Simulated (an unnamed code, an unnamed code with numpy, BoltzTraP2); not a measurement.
## AlN: hole mobility, acoustic against temperature, fitted and tested on a withheld row

System: AlN, 1 Al and 1 N in the cell, space group Fm-3m. Cell as run: a = 2.836, b = 2.836, c = 2.836 Å, angles 60.0, 60.0, 60.0°, 2 atoms. From the study “AlN: polar coupling, polarons and model mobilities”.

Method: DFT LDA, scalar-relativistic, plane waves, PAW (unnamed code). Settings shared by all rows: cutoff 420 eV. The relaxation-time mobilities include in-scattering, computed again from the inputs after a first pass without it. The continuum model cannot tell whether a carrier traps itself on a few atoms, as holes do in many halides and oxides. Two models stand side by side: the polaron model dresses the carrier and counts polar modes alone, while the relaxation-time model keeps the bare mass and adds acoustic and impurity scattering, so their mobilities need not agree. Hellwarth's formula also reads low where kT is well under the phonon energy, by about 3kT/2ħω. These are closed-form models on parabolic, isotropic bands, good for trends.

Models at n = N_ionised = 1e16 cm^-3; no intervalley or optical deformation scattering.

The table, with one value held back:

```
temperature (K)  hole mobility, acoustic (cm²/Vs)
            100                              1140
            150                               619
            200                               402
            300                               219
            400                                 ?
            500                               102
            700                                61
```

**Question.** What hole mobility, acoustic should the row at temperature = 400 K hold? Fit a suitable law to the other rows.

**Law.** Phonon-limited mobilities often follow a power of the temperature over a limited range, a straight line of ln μ against ln T. Only rows from 200 K up are used. In symbols, ln μ = c0 + c1 ln T, with hole mobility, acoustic in cm²/Vs.

**Fit.** Least squares on 4 rows: the means are 5.94195 for ln T and 5.03038 for ln μ; the sums about the means are Sxx = 0.916402 and Sxy = -1.3779. So c1 = Sxy/Sxx = -1.5036 and c0 = 5.03038 − c1 × 5.94195 = 13.965.

```
temperature (K)    ln T    ln μ  computed    fit  computed − fit
            200  5.2983  5.9965       402  402.8            -0.8
            300  5.7038  5.3891       219  218.9             0.1
            500  6.2146  4.6250       102  101.6             0.4
            700  6.5511  4.1109        61   61.2            -0.2
```

The exponent is c1 = -1.5, so μ goes as T^-1.5 over this range. This recovers the T^(−3/2) law that the deformation-potential formula has built in.

**Prediction.** At temperature = 400 K, ln T = 5.9915, the fit gives ln μ = 4.9562, so the law predicts 142.1 cm²/Vs. The computed value is 142 cm²/Vs, within one unit of its last digit of the prediction. The row lies between fitted rows, so this is an interpolation.

Measured cost of this study's runs, whether or not they are used above (LDA, AlN, 2 atoms), all on 2 threads of Arm Neoverse V2, shared host:

| program | run | k-mesh | cutoff | dense mesh | runs | wall time |
| --- | --- | --- | --- | --- | --- | --- |
| unnamed code | SCF | 8×8×8 | 420 eV | – | 2 | 0.78 to 1.5 s each |
| unnamed code | cell relaxation | 8×8×8 | 420 eV | – | 1 | 0.99 s |
| unnamed code | cell relaxation | 10×10×10 | 420 eV | – | 2 | 0.65 to 1.1 s each |
| unnamed code | SCF | 10×10×10 | 420 eV | – | 1 | 0.89 s |
| unnamed code | SCF, dense-mesh levels and bands, from a saved state | 10×10×10 | 420 eV | 24×24×24 | 1 | 1.5 s |
| unnamed code | SCF and states at listed k-points, from a saved state | 10×10×10 | 420 eV | – | 1 | 0.74 s |
| BoltzTraP2 | BoltzTraP2 interpolation and integration | – | – | 24×24×24 | 1 | 7.8 s |
| unnamed code | SCF and states at listed k-points | 8×8×8 | 420 eV | – | 6 | 0.42 to 0.9 s each |
| unnamed code | DFPT phonons | 10×10×10 | 420 eV | – | 1 | 9.5 s |

[Launcher and loader lines and one remark on files are left out of these logs.]

[Logs are printed without paths, hosts, clocks, repeated set-up lines and the standing remarks that a program may print on its own settings, such as how far it seeks lower states.]

[Hosts, paths, dates, database ids (printed as entryN), source tags and the programs' standing remarks are cut or masked in the printed files.]
